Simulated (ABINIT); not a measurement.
# A GW run on Sr2TaGaO6 (I4/m) in ABINIT, with inputs changed, part 2 of 2

Aim: change inputs of a GW run on Sr2TaGaO6 (I4/m) and see what moves.

ABINIT 10.8.3; LDA and many-body steps on it, plane waves. Known limits of the many-body steps: not at the basis limit; no spin-orbit coupling; coarse k mesh.

So far. Step 3 (Base): The gap on the mesh goes from 3.98 eV to 5.72 eV, a correction of +1.74 eV. Step 4 (Broadening of the poles): Against G0W0 in ABINIT (2×2×2 mesh, 93 bands, screening to 87.1 eV, Godby-Needs plasmon pole), the gap moves by +0.000 eV.

**6. Scissors in G**

Level of this step: G0W0 on LDA, plane waves, norm-conserving pseudopotentials (ABINIT).

run.abi

```
acell 3*1.0 Angstrom
rprim 
  -2.787695000000 2.787695000000 3.947450000000
  2.787695000000 -2.787695000000 3.947450000000
  2.787695000000 2.787695000000 -3.947450000000
ntypat 4
znucl 38 73 31 8
natom 10
typat 1 1 2 3 4 4 4 4 4 4
xred 
  0.750000000000 0.250000000000 0.500000000000
  0.250000000000 0.750000000000 0.500000000000
  0.500000000000 0.500000000000 0.000000000000
  0.000000000000 0.000000000000 0.000000000000
  0.249900000000 0.249900000000 0.000000000000
  0.750100000000 0.750100000000 0.000000000000
  0.232700000000 0.267100000000 0.499800000000
  0.267100000000 0.767300000000 0.034400000000
  0.767300000000 0.732900000000 0.500200000000
  0.732900000000 0.232700000000 0.965600000000
pp_dirpath "pseudos"
pseudos "Sr.upf, Ta.upf, Ga.upf, O.upf"
ecut 62
ngkpt 2 2 2
nshiftk 1
shiftk 0 0 0
kptopt 1
chksymbreak 0
istwfk *1
occopt 1
irdwfk 1
optdriver 4
nband 93
gwcalctyp 0
ecutsigx 62
symsigma 1
nkptgw 1
kptgw 
  0.0000000000 0.0000000000 0.0000000000
bdgw 
  51 54
ecuteps 3.2
irdscr 1
ppmodel 1
mbpt_sciss 1.0 eV
indata_prefix "in"
outdata_prefix "out"
tmpdata_prefix "tmp"
```

On the command line:

```
$ OMP_NUM_THREADS=1 mpirun -n 8 abinit run.abi > log
```

Log:

```text
.Version 10.8.3 of ABINIT. v10.8.2 released Aug 2026.

 Symmetries : space group I4/m (# 87); Bravais tI (body-center tetrag.)
[... echo of the input left out ...]
== DATASET  1 ==================================================================
-   mpi_nproc: 8, omp_nthreads: 1 (-1 if OMP is not activated)

--- !DatasetInfo
iteration_state: {dtset: 1, }
dimensions: {natom: 10, nkpt: 4, mband: 93, nsppol: 1, nspinor: 1, nspden: 1, mpw: 19339, }
cutoff_energies: {ecut:  62.0, pawecutdg:  -1.0, }
electrons: {nelect:   1.04000000E+02, charge:   0.00000000E+00, occopt:   1.00000000E+00, tsmear:   1.00000000E-02, }

 SIGMA: Calculation of the GW corrections

 Based on a program developped by R.W. Godby, V. Olevano, G. Onida, and L. Reining.
 Incorporated in ABINIT by V. Olevano, G.-M. Rignanese, and M. Torrent.
.Using double precision arithmetic ; gwpc =  8

[... cell and pseudopotentials left out ...]
--------------------------------------------------------------------------------

 ==== K-mesh for the wavefunctions ====
 Number of points in the irreducible wedge :     4
[... list of points left out ...]
 Together with  8 symmetry operations and time-reversal symmetry
 yields     8 points in the full Brillouin Zone.

 ==== Q-mesh for screening function ====
 Number of points in the irreducible wedge :     4
[... list of points left out ...]
 Together with  8 symmetry operations and time-reversal symmetry
 yields     8 points in the full Brillouin Zone.

 vcoul_init : cutoff-mode = AUXILIARY_FUNCTION
 q-points for optical limit:   1
     1)      0.000010    0.000020    0.000030
 setmesh: FFT mesh size selected  =   120x  120x  120
          total number of points  =      1728000

 Number of electrons calculated from density =  104.0000; Expected =  104.0000
[...]
number of q-points in IBZ                           4
 number of symmetry operations                       8
 number of k-points in BZ                            8
 number of q-points in BZ                            8
 number of frequencies for dSigma/dE                 9
 frequency step for dSigma/dE [eV]                0.25
 number of omega for Sigma on real axis              0
 max omega for Sigma on real axis  [eV]           0.00
 zcut for avoiding poles [eV]                     0.10
 scissor energy [eV]                              1.00

 EPSILON^-1 parameters (SCR file):
 dimension of the eps^-1 matrix on file            255
 dimension of the eps^-1 matrix used               255
 number of plane-waves for wavefunctions         19339
 number of bands                                    93
 number of q-points in IBZ                           4
 number of frequencies                               2
 number of real frequencies                          1
 number of imag frequencies                          1

 matrix elements of self-energy operator (all in [eV])

 Perturbative Calculation

--- !SelfEnergy_ee
iteration_state: {dtset: 1, }
kpoint     : [   0.000,    0.000,    0.000, ]
spin       : 1
KS_gap     :    3.980
QP_gap     :    5.825
Delta_QP_KS:    1.845
data: !SigmaeeData |
     Band     E0 <VxcDFT>   SigX SigC(E0)      Z dSigC/dE  Sig(E)    E-E0       E
       51   6.480 -19.904 -24.670   5.127   0.789  -0.267 -19.619   0.285   6.765
       52   6.480 -19.904 -24.670   5.127   0.789  -0.267 -19.619   0.285   6.765
       53  10.460 -17.219 -12.351  -2.524   0.841  -0.190 -15.089   2.130  12.590
       54  10.460 -17.219 -12.351  -2.524   0.841  -0.190 -15.089   2.130  12.590

== END DATASET(S) ==============================================================
================================================================================

 -outvars: echo values of variables after computation  --------
           etotal      0.0000000000E+00
            nband          93
             nkpt           4
          spgroup          87
 [... the other variables as echoed above ...]

 Calculation completed.
```

Elapsed: 23 s, on 8 MPI ranks of Arm Neoverse N1, shared host; peak memory 9.2 GiB.

This step gave:

| Quantity | Value |
| --- | --- |
| G0W0 gap on the points computed | 5.825 eV |
| starting gap on the mesh | 3.980 eV |
| k of the valence top | 0, 0, 0 |
| k of the conduction bottom | 0, 0, 0 |
| Z at the valence top | 0.789 |
| Z at the conduction bottom | 0.841 |
| least direct G0W0 gap on the computed points | 5.825 eV |

**7. No symmetry in the self-energy**

Edit run.abi of step 6 so:

```diff
@@ -35,3 +35,3 @@
 ecutsigx 62
-symsigma 1
+symsigma 0
 nkptgw 1
@@ -44,3 +44,2 @@
 ppmodel 1
-mbpt_sciss 1.0 eV
 indata_prefix "in"
```

Log:

```text
.Version 10.8.3 of ABINIT. v10.8.2 released Aug 2026.

 Symmetries : space group I4/m (# 87); Bravais tI (body-center tetrag.)
[... echo of the input left out ...]
== DATASET  1 ==================================================================
-   mpi_nproc: 8, omp_nthreads: 1 (-1 if OMP is not activated)

--- !DatasetInfo
iteration_state: {dtset: 1, }
dimensions: {natom: 10, nkpt: 4, mband: 93, nsppol: 1, nspinor: 1, nspden: 1, mpw: 19339, }
cutoff_energies: {ecut:  62.0, pawecutdg:  -1.0, }
[...]
52   6.480 -19.904 -24.670   5.098   0.788  -0.268 -19.643   0.262   6.741
       53  10.460 -17.219 -12.351  -2.489   0.839  -0.192 -15.223   1.996  12.456
       54  10.460 -17.219 -12.351  -2.485   0.839  -0.192 -15.219   2.000  12.460

== END DATASET(S) ==============================================================
================================================================================

 -outvars: echo values of variables after computation  --------
           etotal      0.0000000000E+00
            nband          93
             nkpt           4
          spgroup          87
 [... the other variables as echoed above ...]

 Calculation completed.
```

The job ended after 38 s (8 MPI ranks; peak memory 9.1 GiB; 5.1 min of CPU time).

This step gave:

```
G0W0 gap on the points computed              : 5.714 eV
starting gap on the mesh                     : 3.980 eV
k of the valence top                         : 0, 0, 0
k of the conduction bottom                   : 0, 0, 0
least direct G0W0 gap on the computed points : 5.714 eV
```

Against G0W0 in ABINIT (2×2×2 mesh, 93 bands, screening to 87.1 eV, Godby-Needs plasmon pole), the gap moves by −0.002 eV.

**8. Another k mesh than the file's**

Edit run.abi of step 7 so:

```diff
@@ -23,3 +23,3 @@
 ecut 62
-ngkpt 2 2 2
+ngkpt 3 3 3
 nshiftk 1
@@ -35,3 +35,3 @@
 ecutsigx 62
-symsigma 0
+symsigma 1
 nkptgw 1
```

Log:

```text
.Version 10.8.3 of ABINIT. v10.8.2 released Aug 2026.

 Symmetries : space group I4/m (# 87); Bravais tI (body-center tetrag.)
================================================================================
 Values of the parameters that define the memory need of the present run
     intxc =       0    ionmov =       0      iscf =       7    lmnmax =       8
     lnmax =       8     mgfft =      80  mpssoang =       4    mqgrid =    3051
     natom =      10  nloc_mem =       1    nspden =       1   nspinor =       1
    nsppol =       1      nsym =       8    n1xccc =    2501    ntypat =       4
    occopt =       1   xclevel =       1
-    mband =          93        mffmem =           1         mkmem =           1
       mpw =       19339          nfft =      512000          nkpt =           6
================================================================================
  Rough estimation (10% accuracy) of disk space for files :
================================================================================

--------------------------------------------------------------------------------
------------- Echo of variables that govern the present computation ------------
--------------------------------------------------------------------------------
 -outvars: echo values of preprocessed input variables --------
            acell      1.8897261259E+00  1.8897261259E+00  1.8897261259E+00 Bohr

             bdgw          51      54
      chksymbreak           0
             ecut      6.20000000E+01 Hartree
          ecuteps      3.20000000E+00 Hartree
         ecutsigx      6.20000000E+01 Hartree
          ecutwfn      6.20000000E+01 Hartree
-          fftalg         312
           irdscr           1
           irdwfk           1

              ixc       -1012
[...]
- Ta Generated using ONCVPSP code by D. R. Hamann
- 73.00000  27.00000  180309                  znucl, zion, pspdat
12 -1012 3 -1 1432                            pspcod,pspxc,lmax,lloc,mmax
     nproj     2     2     2     2
  pspatm : epsatm=   47.13858445
         --- l  ekb(1:nproj) -->
[...]
pspatm: atomic psp has been read  and splines computed

- Ga Generated using ONCVPSP code by D. R. Hamann
- 31.00000  21.00000  180309                  znucl, zion, pspdat
12 -1012 2 -1 1858                            pspcod,pspxc,lmax,lloc,mmax
     nproj     2     2     2     0
  pspatm : epsatm=   21.89818218
         --- l  ekb(1:nproj) -->
[...]
pspatm: atomic psp has been read  and splines computed

- O Generated using ONCVPSP code by D. R. Hamann
-  8.00000   6.00000  201201                  znucl, zion, pspdat
12 -1012 2 -1 926                             pspcod,pspxc,lmax,lloc,mmax
     nproj     2     2     1     0
  pspatm : epsatm=    6.24525921
         --- l  ekb(1:nproj) -->
             0    7.204246    0.988881
             1   -5.310798   -1.313052
             2   -1.033686
 pspatm: atomic psp has been read  and splines computed

   1.36187664E+04                                ecore*ucvol(ha*bohr**3)
--------------------------------------------------------------------------------

--- !ERROR
message: |
    Cannot continue, basic dimensions/parameters reported in the header do not agree with input file.
    Check consistency between the content of the WFK external file and the input file.

--- !ERROR
message: |
    Cannot continue, basic dimensions/parameters reported in the header do not agree with input file.
    Check consistency between the content of the WFK external file and the input file.

--- from the log ---
#8  0x4e7093a26657 in __libc_start_main_impl
#9  0xbfcc6dd9206f in ???
#10  0xffffffffffffffff in ???
#9  0xc3a37e0d206f in ???
#10  0xffffffffffffffff in ???
    Cannot continue, basic dimensions/parameters reported in the header do not agree with input file.
    Check consistency between the content of the WFK external file and the input file.
```

The job ended after 6.1 s (8 MPI ranks; peak memory 0.37 GiB).

The run stopped with an error after 6.1 s.

The program's words: #8  0x4e7093a26657 in __libc_start_main_impl Cannot continue, basic dimensions/parameters reported in the header do not agree with input file. Check consistency between the content of the WFK external file and the input file.

The fault put into this input: another k mesh than the file's.

**9. The runs together**

Times are wall times on 8 MPI ranks of Arm Neoverse N1, shared host, good to a factor of about two. A run's time includes the screening step that it read.

```csv
run,mesh,bands,screening cutoff (eV),DFT gap (eV),gap on the mesh (eV),direct (eV),ε∞ used,time
base,2×2×2,93,87.1,3.980,5.716,5.716,4.98,2.4 min
broadening of the poles,2×2×2,93,87.1,3.980,5.716,5.716,4.98,2.4 min
smaller part of the screening matrix,2×2×2,93,43.5,3.980,6.108,6.108,4.98,2.4 min
scissors in G,2×2×2,93,87.1,3.980,5.825,5.825,4.98,2.4 min
no symmetry in the self-energy,2×2×2,93,87.1,3.980,5.714,5.714,4.98,2.7 min
```

**10. Results**

```json
{"base": "5.716 eV", "broadening of the poles": "5.716 eV", "smaller part of the screening matrix": "6.108 eV", "scissors in G": "5.825 eV", "no symmetry in the self-energy": "5.714 eV", "known limits": "not at the basis limit; no spin-orbit coupling; coarse k mesh"}
```

What this shows: Broadening of the poles: no change against base (keys changed: zcut). Smaller part of the screening matrix: +0.392 eV against base (keys changed: ecuteps). Scissors in G: +0.109 eV against base (keys changed: mbpt_sciss). No symmetry in the self-energy: −0.002 eV against base (keys changed: symsigma). Bands and cutoff are finite, so the gap is not at the basis limit. The miss can reach some tenths of an eV and take either sign; the mesh is an error of its own. In the G0W0 runs levels were corrected at 1 k point alone, so a gap called «on the mesh» is the least over those, and an edge elsewhere would be missed. The 2×2×2 mesh is coarse for this cell, which bears on the long-range parts of exchange and screening. The many-body steps are scalar-relativistic: spin-orbit coupling is not in them.

[Paths, hosts, dates, memory and timing lines, banners, echoed tables and standing remarks are left out of the program output.]

[Logs are printed without paths, hosts, clocks, repeated set-up lines and the standing remarks that a program may print on its own settings, such as how far it seeks lower states.]

[Runs of the session that timed out or met a known fault of the program may be left out.]

[Hosts, paths, dates, database ids (printed as entryN), source tags and the programs' standing remarks are cut or masked in the printed files.]

[G0W0 gaps are taken among the corrected bands and points alone; a level outside them can change the order at an edge.]

[Where the unnamed code stands beside ABINIT at settings called matched, ABINIT's density can come from a denser mesh and the files from another edition; pairs whose starting gaps differed by over 0.03 eV were left out, so agreement reads better than it is.]
